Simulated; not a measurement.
## LaBiS2O (P4/nmm): band gap by G0W0 on LDA

Aim: the quasiparticle gap of LaBiS2O (P4/nmm), starting from LDA.

Method: LDA, then G0W0 on it, plane waves, PAW.

## (1) The structure

It takes space group P4/nmm (No. 129, tetragonal). The conventional cell has a = 4.055 Å, b = 4.055 Å, c = 14.173 Å, α = 90.00°, β = 90.00°, γ = 90.00°. Nearest to La lie 4 O at 2.38 Å and 4 S at 3.21 Å. Nearest to Bi lie 5 S at 2.52 to 2.88 Å. S has 4 Bi at 2.88 Å nearest. Nearest to S lie 1 Bi at 2.52 Å and 4 La at 3.21 Å. O has 4 La at 2.38 Å nearest. Farther neighbours and most contacts between anions are not listed.

The cell and positions are those that the Materials Project relaxed with its own functionals (PBE, PBE+U or r2SCAN), kept fixed. Spin-orbit coupling is left out unless a step names it. The default PAW set here is soft_2. Its files were made with PBE.

## (2) The LDA band structure

Levels along a band path and on the mesh show where this functional puts the band edges.

This step: DFT, LDA, plane waves, PAW.

File input.yaml:

```yaml
crystal:
  lattice:
    - [4.055497, 0.0, 0.0]
    - [0.0, 4.055497, 0.0]
    - [0.0, 0.0, 14.173265]
  atoms:
    - { symbol: La, position: [0.5, 0.0, 0.587742] }
    - { symbol: La, position: [0.0, 0.5, 0.412258] }
    - { symbol: Bi, position: [0.0, 0.5, 0.867775] }
    - { symbol: Bi, position: [0.5, 0.0, 0.132225] }
    - { symbol: S, position: [0.5, 0.0, 0.89002] }
    - { symbol: S, position: [0.0, 0.5, 0.10998] }
    - { symbol: S, position: [0.0, 0.5, 0.690201] }
    - { symbol: S, position: [0.5, 0.0, 0.309799] }
    - { symbol: O, position: [0.0, 0.0, 0.5] }
    - { symbol: O, position: [0.5, 0.5, 0.5] }
kpoints:
  mp_grid: { grid: [6, 6, 2] }
  band_path:
    path:
      - [[0.0, 0.0, 0.0], [0.0, 0.5, 0.0], [0.5, 0.5, 0.0], [0.0, 0.0, 0.0], [0.0, 0.0, 0.5], [0.0, 0.5, 0.5], [0.5, 0.5, 0.5], [0.0, 0.0, 0.5]]
      - [[0.0, 0.5, 0.0], [0.0, 0.5, 0.5]]
      - [[0.5, 0.5, 0.0], [0.5, 0.5, 0.5]]
    npoints: 10
hamiltonian:
  xc: lda
scf:
  occupations: { method: fermi_dirac, width: 0.02 }
  n_extra_bands: 7
output:
  eigenvalues: true
```

Launch:

```bash
$ dft run input.yaml --threads 16 --pin off --max-ram 82944MiB --backend cuda --events-out ev --progress --plain --runs-dir out --devices 1 --max-vram 78GiB
```

Numbers of over 12 decimals in the logs are rounded to 6 here.

The program printed:

```text
scf.n_extra_bands = 7 over 44 filled bands (N_el = 88.0): the run solves 51 bands
GPUs: using 1 of 1 available (devices: 1).
Engine: dft, aarch64-unknown-linux-gnu
Pseudopotentials: kind: paw
Pseudopotential: La, paw, valence charge 11, recommended cutoff 420 eV (normal), La.paw
Pseudopotential: Bi, paw, valence charge 15, recommended cutoff 420 eV (normal), Bi.paw
Pseudopotential: S, paw, valence charge 6, recommended cutoff 420 eV (normal), S.paw
Pseudopotential: O, paw, valence charge 6, recommended cutoff 420 eV (normal), O.paw
Functional definition: SPW92
  exchange = slater_x
  correlation = pw_c
device memory: the entry about to start is reckoned to put 3.2 GiB on a device that reports 170.9 GiB free (of which the cap on the GPU budget leaves the run 78.0 GiB)
GPU FFT provider: cuFFT
GPU libraries: cuBLAS 13.8.1, cuFFT 12.4.0, cuSOLVER 12.3.2
GPU matrix products: emulated (plane waves: as basis.precision tells), large ones in fixed point in workspaces of 1.00 GiB
Crystal: 10 atoms, lattice volume = 233.108 Å³
Basis set: ecut = 420 eV, 4575 PW (Γ)
Bands: 51, of which v1, the nominal top of the filled ones, is band 44 counted from 1 (43 counted from 0)
Symmetry: 16 space group operations
Space group: P4/nmm (ITA 129), of the structure as read, at distance tolerance 6.2e-5 Å
k-points: 20 of 72
Non-local potential: La, projectors of the file, l = 0: 3, l = 1: 2, l = 2: 2, l = 3: 3
Non-local potential: Bi, projectors of the file, l = 0: 2, l = 1: 2, l = 2: 2, l = 3: 2
Non-local potential: S, projectors of the file, l = 0: 2, l = 1: 2, l = 2: 2
Non-local potential: O, projectors of the file, l = 0: 2, l = 1: 2, l = 2: 1
PAW form: soft (Blöchl's): semilocal exchange-correlation on the pseudo side does not see the compensation charge
PAW frozen core: La, regenerated for the run's functional, and the local potential with it (the file was generated under x = pbe(κ = 0.804, μ = 0.219515), c = pbe(β = 0.066725))
PAW frozen core: Bi, regenerated for the run's functional, and the local potential with it (the file was generated under x = pbe(κ = 0.804, μ = 0.219515), c = pbe(β = 0.066725))
PAW frozen core: S, regenerated for the run's functional, and the local potential with it (the file was generated under x = pbe(κ = 0.804, μ = 0.219515), c = pbe(β = 0.066725))
PAW frozen core: O, regenerated for the run's functional, and the local potential with it (the file was generated under x = pbe(κ = 0.804, μ = 0.219515), c = pbe(β = 0.066725))
PAW one-centre angular grid: La, 590 points (default); XC on 64 Gauss nodes
PAW one-centre angular grid: Bi, 590 points (default); XC on 64 Gauss nodes
PAW one-centre angular grid: S, 110 points (default); XC on 64 Gauss nodes
PAW one-centre angular grid: O, 110 points (default); XC on 64 Gauss nodes
Initial density: superposition of atomic densities (neutral atoms: chi_scale 0, normalization atom), corrected by the library's trained network
Initial wavefunctions: pseudopotential atomic-orbital guess
GPU buffer pool allocated for 86400 grid points (all kernels)
GPU transforms: local potential and band sums: pruned to the plane-wave sphere, on 27×27×96
Functional: x = slater, c = lda
SCF iter   1: F=—  HF=-40925.444377 eV  |F-HF|=—  |Δ(HF+E_count)|=         —  Δρ=9.46e-3  dr2=2.82e-1  ethr=1.77e-3  ⟨swp⟩=10.4  Hψ=4983  notcnv=0
preconditioner: auto → Resta (q_TF=auto, 2.319 Å⁻¹)  ε∞=4.9  [insulator: Δε(μ)=0.642 eV  Ē_g=9.910 eV  σ=0.020 eV  W_gap=1.00  n_scr=50 (ndim 8)  ℏωp=19.5 eV  f_vac=0.003  D(μ)=0.00/eV (n_scr^D=0)  ε∞_Penn≈4.9]
SCF iter   2: F=—  HF=-40925.398683 eV  |F-HF|=—  |Δ(HF+E_count)|=   4.57e-2  Δρ=4.64e-3  dr2=4.82e-2  ethr=3.21e-4  ⟨swp⟩=4.8  Hψ=2158  notcnv=0
SCF iter   3: F=—  HF=-40925.390249 eV  |F-HF|=—  |Δ(HF+E_count)|=   8.43e-3  Δρ=1.88e-3  dr2=7.15e-3  ethr=5.48e-5  ⟨swp⟩=4.6  Hψ=2226  notcnv=0  defer=1
SCF iter   4: F=—  HF=-40925.388760 eV  |F-HF|=—  |Δ(HF+E_count)|=   1.49e-3  Δρ=5.73e-4  dr2=1.02e-3  ethr=8.12e-6  ⟨swp⟩=4.7  Hψ=1851  notcnv=0  defer=1
SCF iter   5: F=—  HF=-40925.388627 eV  |F-HF|=—  |Δ(HF+E_count)|=   1.33e-4  Δρ=1.61e-4  dr2=8.95e-5  ethr=1.16e-6  ⟨swp⟩=2.0  Hψ=1350  notcnv=0
SCF iter   6: F=—  HF=-40925.388850 eV  |F-HF|=—  |Δ(HF+E_count)|=   2.23e-4  Δρ=4.84e-5  dr2=5.93e-6  ethr=1.02e-7  ⟨swp⟩=2.1  Hψ=1440  notcnv=0
SCF iter   7: F=—  HF=-40925.388851 eV  |F-HF|=—  |Δ(HF+E_count)|=   1.15e-6  Δρ=9.35e-6  dr2=3.39e-7  ethr=6.74e-9  ⟨swp⟩=2.0  Hψ=1891  notcnv=0
SCF iter   8: F=-40925.388851 eV  HF=-40925.388851 eV  |F-HF|=8.08e-9  |Δ(HF+E_count)|=   3.14e-8  Δρ=2.24e-6  dr2=2.12e-8  ethr=1.14e-10  ⟨swp⟩=9.2  Hψ=3827  notcnv=0
SCF 1 converged in 8 iterations: F = -40925.388851 eV  dr2 = 2.12e-8
  greatest PAW one-centre occupation: 0.990 electrons in one spin orbital (limit 2), on the Bi atom at site 2 (counted from 0), in its partial waves of l = 2
device memory: the entry about to start is reckoned to put 10.7 GiB on a device that reports 170.8 GiB free (of which the cap on the GPU budget leaves the run 78.0 GiB)
NSCF: frozen V_eff on 93 k-points, pencils in batches of 32, up to order 228
SCF converged after 8 iterations
Free energy (F): -40925.388851 eV
Harris-Foulkes:  -40925.388851 eV  (|F-HF|=8.08e-9)
Internal energy: -40925.388851 eV  (E = F + TS)
E sigma→0 (E₀):  -40925.388851 eV
Fermi energy:    7.821825 eV
--- Per-component energies (eV) ---
  E_band       = -348.795427
  E_kinetic    = 1760.426322
  E_local      = -5673.884853  (includes V_loc(G=0)·N_el)
  E_nonlocal   = 1549.741140
  E_hartree    = 1973.381342
  E_xc         = -1108.220116
  E_vxc        = -1121.895469  (∫ρ·V_xc dr)
  E_paw        = -33763.847764  (= ΣΔE_a)
  E_vpaw       = -809.957177  (= ΣTr[D̂ρ^β])
  E_aug_tail   = 0.003897  (compensation charges beyond the density's cutoff)
  E_ewald      = -5664.431115
  E_core_change = 1.442296  (= ΣΔE_core)
  E_smearing   = -0.000000  (= −TS)
  E_closure    = 0.000000  (closes the sum)
  Σ components = -40925.388851   (vs F -40925.388851, Δ=0.00e0)
--- Band table (eV; the first three rows and the last of 20) ---
  k-point 0: bands = [... 40 lower, 7.0496, 7.0496, 7.4056, 7.4056, 10.7678, 11.0431, 11.0846, 11.2398, ... 3 higher]
  k-point 1: bands = [... 40 lower, 7.0666, 7.0749, 7.3941, 7.3941, 10.7765, 10.8709, 10.9288, 11.2211, ... 3 higher]
  k-point 2: bands = [... 40 lower, 6.9440, 6.9514, 7.1886, 7.3198, 10.5225, 10.9062, 11.0283, 11.0611, ... 3 higher]
  k-point 19: bands = [... 40 lower, 6.2513, 6.2513, 6.5519, 6.5519, 10.9823, 10.9823, 11.6099, 11.6099, ... 3 higher]
```

Wall time 1.5 s (1 × NVIDIA GB200 (shared by 2 runs) with 16 threads of Arm Neoverse V2, shared host); peak memory 1.1 GiB; 3.2 s of CPU time.

Numbers from this step:

```
filled bands         : 44
gap                  : 0.8266 eV
valence top at       : Γ
conduction bottom at : X
least direct gap     : 0.8286 eV
```

Over mesh and path the gap is 0.827 eV, from k = Γ to k = (0.000, 0.500, 0.000). The least direct gap found is 0.829 eV, at k = (0.000, 0.500, 0.000).

The electronic bands at the labelled points (eV, zero at the top of the highest nominally filled band):

```
    point  band 41  band 42  band 43  band 44  band 45  band 46  band 47  band 48
        Γ    -0.36    -0.36     0.00     0.00     3.36     3.64     3.68     3.83
  halfway    -0.54    -0.50    -0.30    -0.20     2.39     2.87     2.87     3.13
        X    -0.66    -0.66     0.00     0.00     0.83     0.83     1.45     1.45
  halfway    -0.98    -0.98    -0.69    -0.69     3.05     3.05     3.45     3.45
        M    -1.15    -1.15    -0.76    -0.76     3.61     3.61     4.17     4.17
  halfway    -0.83    -0.52    -0.44    -0.25     1.62     1.78     3.34     3.60
        Γ    -0.36    -0.36     0.00     0.00     3.36     3.64     3.68     3.83
  halfway    -0.35    -0.35    -0.01    -0.01     3.37     3.54     3.61     3.82
        Z    -0.34    -0.33    -0.01    -0.01     3.37     3.47     3.52     3.82
  halfway    -0.53    -0.53    -0.48    -0.20     2.49     2.84     2.84     3.16
        R    -0.68    -0.68    -0.01    -0.01     0.83     0.83     1.45     1.45
  halfway    -0.92    -0.92    -0.63    -0.63     2.96     2.96     3.48     3.48
        A    -1.15    -1.15    -0.85    -0.85     3.58     3.58     4.20     4.20
  halfway    -0.70    -0.54    -0.49    -0.43     1.61     1.82     3.42     3.44
        Z    -0.34    -0.33    -0.01    -0.01     3.37     3.47     3.52     3.82
jump to X    -0.66    -0.66     0.00     0.00     0.83     0.83     1.45     1.45
  halfway    -0.67    -0.67    -0.01    -0.01     0.83     0.83     1.45     1.45
        R    -0.68    -0.68    -0.01    -0.01     0.83     0.83     1.45     1.45
jump to M    -1.15    -1.15    -0.76    -0.76     3.61     3.61     4.17     4.17
  halfway    -1.15    -1.15    -0.81    -0.81     3.59     3.59     4.18     4.18
        A    -1.15    -1.15    -0.85    -0.85     3.58     3.58     4.20     4.20
```

## (3) One-shot GW

G0W0 replaces the xc potential by a self-energy built once from the orbitals of the start. Levels are corrected in the window of bands that the input names, at points of the mesh.

This step: G0W0 on LDA, plane waves, PAW.

input.yaml, as its differences from that of step 2:

```diff
@@ -18,14 +18,12 @@
   mp_grid: { grid: [6, 6, 2] }
-  band_path:
-    path:
-      - [[0.0, 0.0, 0.0], [0.0, 0.5, 0.0], [0.5, 0.5, 0.0], [0.0, 0.0, 0.0], [0.0, 0.0, 0.5], [0.0, 0.5, 0.5], [0.5, 0.5, 0.5], [0.0, 0.0, 0.5]]
-      - [[0.0, 0.5, 0.0], [0.0, 0.5, 0.5]]
-      - [[0.5, 0.5, 0.0], [0.5, 0.5, 0.5]]
-    npoints: 10
 hamiltonian:
   xc: lda
+  pseudopotentials: { kind: paw, source: dft }
 scf:
-  occupations: { method: fermi_dirac, width: 0.02 }
-  n_extra_bands: 7
-output:
-  eigenvalues: true
+  occupations: { method: fixed }
+gw:
+  n_empty_bands: 1497
+  ecut_chi: 200.0
+  qp_bands: [v3, c3]
+  qp_kpoints: band_edges
+  screening: { model: contour_deformation }
```

The program printed:

```text
GPUs: using 1 of 1 available (devices: 1).
[...]
Crystal: 10 atoms, lattice volume = 233.108 Å³
Basis set: ecut = 930 eV, 15035 PW (Γ)
Bands: 63, of which v1, the nominal top of the filled ones, is band 52 counted from 1 (51 counted from 0)
Symmetry: 16 space group operations
[...]
k-points: 20 of 72
[...]
SCF iter   1: F=—  HF=-48323.831397 eV  |F-HF|=—  |Δ(HF+E_count)|=         —  Δρ=5.29e-2  dr2=1.63e1  ethr=3.10e-3  ⟨swp⟩=4.4  Hψ=4590  notcnv=0  defer=49
[...]
SCF iter   6: F=—  HF=-48320.905439 eV  |F-HF|=—  |Δ(HF+E_count)|=   1.62e-3  Δρ=4.95e-4  dr2=7.52e-4  ethr=9.82e-6  ⟨swp⟩=4.0  Hψ=2184  notcnv=0  defer=181
[...]
SCF iter   8: F=—  HF=-48320.905430 eV  |F-HF|=—  |Δ(HF+E_count)|=   9.97e-6  Δρ=4.55e-5  dr2=7.83e-6  ethr=1.05e-7  ⟨swp⟩=2.0  Hψ=1511  notcnv=0  defer=179
[...]
SCF iter  10: F=-48320.905427 eV  HF=-48320.905427 eV  |F-HF|=2.04e-8  |Δ(HF+E_count)|=   2.03e-8  Δρ=3.51e-6  dr2=4.97e-8  ethr=9.62e-11  ⟨swp⟩=33.1  Hψ=9622  notcnv=0
SCF 1 converged in 10 iterations: F = -48320.905427 eV  dr2 = 4.97e-8
[...]
SCF converged after 10 iterations
[...]
5    53      9.6049   -10.9116    -3.4154   -14.5275  0.7475     9.8068     9.8054  root
     5    54      9.9279   -10.7125    -3.6926   -14.6109  0.7369    10.1357    10.1337  root
     5    55      9.9725   -10.3876    -3.6718   -14.3067  0.7457    10.2219    10.2198  root
     6    50      7.2079   -19.0934     2.5761   -16.0588  0.6982     6.7423     6.7493  root
     6    51      7.8615   -16.8921     0.6090   -16.0324  0.7321     7.6089     7.6108  root
     6    52      7.8615   -16.8921     0.6090   -16.0324  0.7321     7.6089     7.6108  root
     6    53      8.6968   -10.5320    -3.1322   -13.8201  0.7559     8.8533     8.8527  root
     6    54      8.6968   -10.5320    -3.1322   -13.8201  0.7559     8.8533     8.8527  root
     6    55      9.3175   -10.5790    -3.3280   -14.1375  0.7564     9.5496     9.5479  root
     7    50      7.1868   -19.2848     2.6525   -16.1749  0.6978     6.7224     6.7294  root
     7    51      7.8517   -16.8877     0.5885   -16.0514  0.7321     7.6019     7.6039  root
     7    52      7.8517   -16.8877     0.5885   -16.0514  0.7321     7.6019     7.6039  root
     7    53      8.7041   -10.4980    -3.1447   -13.8002  0.7558     8.8621     8.8615  root
     7    54      8.7041   -10.4980    -3.1447   -13.8002  0.7558     8.8621     8.8615  root
     7    55      9.3193   -10.5925    -3.3262   -14.1491  0.7563     9.5514     9.5497  root
     8    50      7.4354   -17.8493     2.3168   -15.0213  0.7026     6.9099     6.9242  root
     8    51      7.5727   -20.5722     2.8481   -17.2523  0.7082     7.0897     7.1009  root
     8    52      7.6080   -18.5345     1.8397   -16.2817  0.7170     7.1877     7.1949  root
     8    53      9.6900   -10.2557    -3.6240   -14.1191  0.7525     9.9314     9.9294  root
     8    54     10.0217   -10.5374    -3.7460   -14.5270  0.7412    10.2676    10.2653  root
     8    55     11.3017   -10.5289    -4.4547   -15.5647  0.7390    11.9014    11.8828  root
     9    50      7.4741   -18.3185     2.4193   -15.3876  0.7027     6.9483     6.9625  root
     9    51      7.4769   -18.0723     1.5223   -16.1803  0.7193     7.1018     7.1073  root
     9    52      7.5546   -20.6328     2.8792   -17.2819  0.7081     7.0716     7.0828  root
     9    53      9.7495   -10.5087    -3.5879   -14.3353  0.7501     9.9902     9.9882  root
     9    54     10.0080   -10.5066    -3.7425   -14.4879  0.7417    10.2489    10.2467  root
     9    55     11.2618   -10.1645    -4.6073   -15.3889  0.7407    11.9008    11.8788  root
    10    50      7.2481   -18.9983     2.4703   -16.0605  0.7050     6.7683     6.7805  root
    10    51      7.5286   -18.9736     1.9493   -16.6270  0.7175     7.1246     7.1313  root
    10    52      7.6101   -18.2880     1.8255   -16.0492  0.7144     7.1894     7.1967  root
    10    53      9.3294   -10.7073    -3.3925   -14.3113  0.7518     9.5424     9.5410  root
    10    54      9.4666   -10.9323    -3.4136   -14.5399  0.7479     9.6618     9.6606  root
    10    55     11.1074    -9.9822    -4.3808   -14.8866  0.7440    11.6440    11.6309  root
    11    50      7.2112   -18.8559     2.6059   -15.7717  0.7010     6.7198     6.7329  root
    11    51      7.4726   -17.9238     1.5642   -15.9719  0.7192     7.0786     7.0851  root
    11    52      7.4953   -18.4973     1.8809   -16.2160  0.7148     7.0878     7.0949  root
    11    53      9.3132   -10.6143    -3.3955   -14.2114  0.7523     9.5160     9.5147  root
    11    54      9.5051   -11.1050    -3.3986   -14.7041  0.7465     9.7070     9.7057  root
    11    55     11.1249   -10.0796    -4.3678   -14.9389  0.7394    11.6277    11.6165  root
    12    50      7.0585   -18.0832     2.5183   -15.0622  0.6951     6.5394     6.5558  root
[...]
12    55     10.8209   -10.9189    -4.1795   -15.4570  0.7275    11.1817    11.1794  root
    13    50      7.2373   -18.7624     2.5183   -15.7572  0.7007     6.7365     6.7504  root
    13    51      7.2937   -17.5727     1.9498   -15.1608  0.7097     6.8204     6.8315  root
    13    52      7.2937   -17.5727     1.9498   -15.1608  0.7097     6.8204     6.8315  root
    13    53     10.0673   -10.5457    -3.7740   -14.5304  0.7344    10.2796    10.2780  root
    13    54     10.0673   -10.5457    -3.7740   -14.5304  0.7344    10.2796    10.2780  root
    13    55     10.8175   -10.8801    -4.1942   -15.4494  0.7277    11.1948    11.1925  root
    18    50      6.7149   -24.8105     4.0886   -20.3317  0.7016     6.3180     6.3247  root
    18    51      7.1042   -18.3025     2.3719   -15.4617  0.7033     6.6241     6.6352  root
    18    52      7.1042   -18.3025     2.3719   -15.4617  0.7033     6.6241     6.6352  root
    18    53     11.4832   -10.7577    -4.9938   -16.5255  0.7357    12.3162    12.2573  root
    18    54     11.4832   -10.7577    -4.9938   -16.5255  0.7357    12.3162    12.2573  root
    18    55     12.0572   -16.1441    -8.6127   -27.5098  0.6975    14.9764    14.8102  root ?
```

Run time: 4.4 min. Hardware: 1 × NVIDIA GB200 (shared by 2 runs) with 16 threads; peak memory 18 GiB.

Numbers from this step:

* bands summed: 1549
* RPA ε∞ on this mesh (eigenvalues): 7.379, 19.44, 19.44
* plane waves in the screening matrix: 1517
* q-points in the mesh: 72
* G0W0 gap over the corrected points: 1.242 eV
* k of the valence top: 0, -0.5, 0
* k of the conduction bottom: 0, -0.5, 0
* starting gap on the mesh: 0.8295 eV
* Z at the valence top: 0.7321
* Z at the conduction bottom: 0.7559
* least direct G0W0 gap over the corrected points: 1.242 eV

Over 15 of 20 irreducible mesh points the G0W0 gap is 1.242 eV, direct, at k = (0.000, -0.500, 0.000). The LDA gap of this run on the mesh is 0.829 eV. Other states bound it: the two that bound the G0W0 gap lie 0.835 eV apart in LDA, so state for state the correction is 1.242 − 0.835 = +0.407 eV, while gap against gap it is 1.242 − 0.829 = +0.413 eV. The start of this run differs from the step before in files (soft_2 PAW and hard PAW) and plane-wave cutoff (420 eV and 930 eV). The program marks 1 of the 90 corrected levels as in doubt (energies apart), neither edge state among them.

Labels follow the order of the start: v1 is the top filled band, c1 the lowest empty one; levels that stay degenerate share a row, the window can cut a multiplet, doubted levels are not marked in this list, bands outside the window were not corrected, and the list may be a part of the corrected levels. The levels before and after the correction (eV, zero at the valence-band top of each column):

```
           conduction bottom  valence top
Kohn-Sham               0.83         0.00
     G0W0               1.24         0.00
```

```
                      level  occupation  energy (eV)
Kohn-Sham     (0 -0.5 0) v3           2       -0.659
Kohn-Sham  (0 -0.5 0) v2-v1           2       -0.006
Kohn-Sham  (0 -0.5 0) c1-c2           0        0.829
Kohn-Sham     (0 -0.5 0) c3           0        1.450
     G0W0     (0 -0.5 0) v3           2       -0.862
     G0W0  (0 -0.5 0) v2-v1           2        0.000
     G0W0  (0 -0.5 0) c1-c2           0        1.242
     G0W0     (0 -0.5 0) c3           0        1.937
```

The parts of the quasiparticle energy for the two states that bound the G0W0 gap, in eV on the run's own scale (QP = start + Σx + Σc − Vxc, with Σc at the quasiparticle energy):

```
             edge                       k  band  start       Σx      Σc      Vxc      Z     QP
      valence top  (0.000, -0.500, 0.000)    51  7.862  −16.892   0.609  −16.032  0.732  7.611
conduction bottom  (0.000, -0.500, 0.000)    53  8.697  −10.532  −3.132  −13.820  0.756  8.853
```

(Part 1 of 2 ends here.)

[Paths, hosts, dates, memory and timing lines, banners, echoed tables and standing remarks are left out of the program output.]

[Logs are printed without paths, hosts, clocks, repeated set-up lines and the standing remarks that a program may print on its own settings, such as how far it seeks lower states.]

[Runs of the session that timed out or met a known fault of the program may be left out.]

[Cells called generated may have been cut or substituted from an entry of the Crystallography Open Database or the Materials Project.]

[Hosts, paths, dates, database ids (printed as entryN), source tags and the programs' standing remarks are cut or masked in the printed files.]

[Where an RPA ε∞ is given, it is that of the G0W0 mesh and is not shown converged in it. Names of k-points follow the symmetry that the program found, which can be lower than the space group named. Band edges on a path are those of the sampled points; other points can move an edge, and change direct to indirect where valleys lie close.]

[Hybrid gaps are those of their k-mesh and are not shown converged in it.]
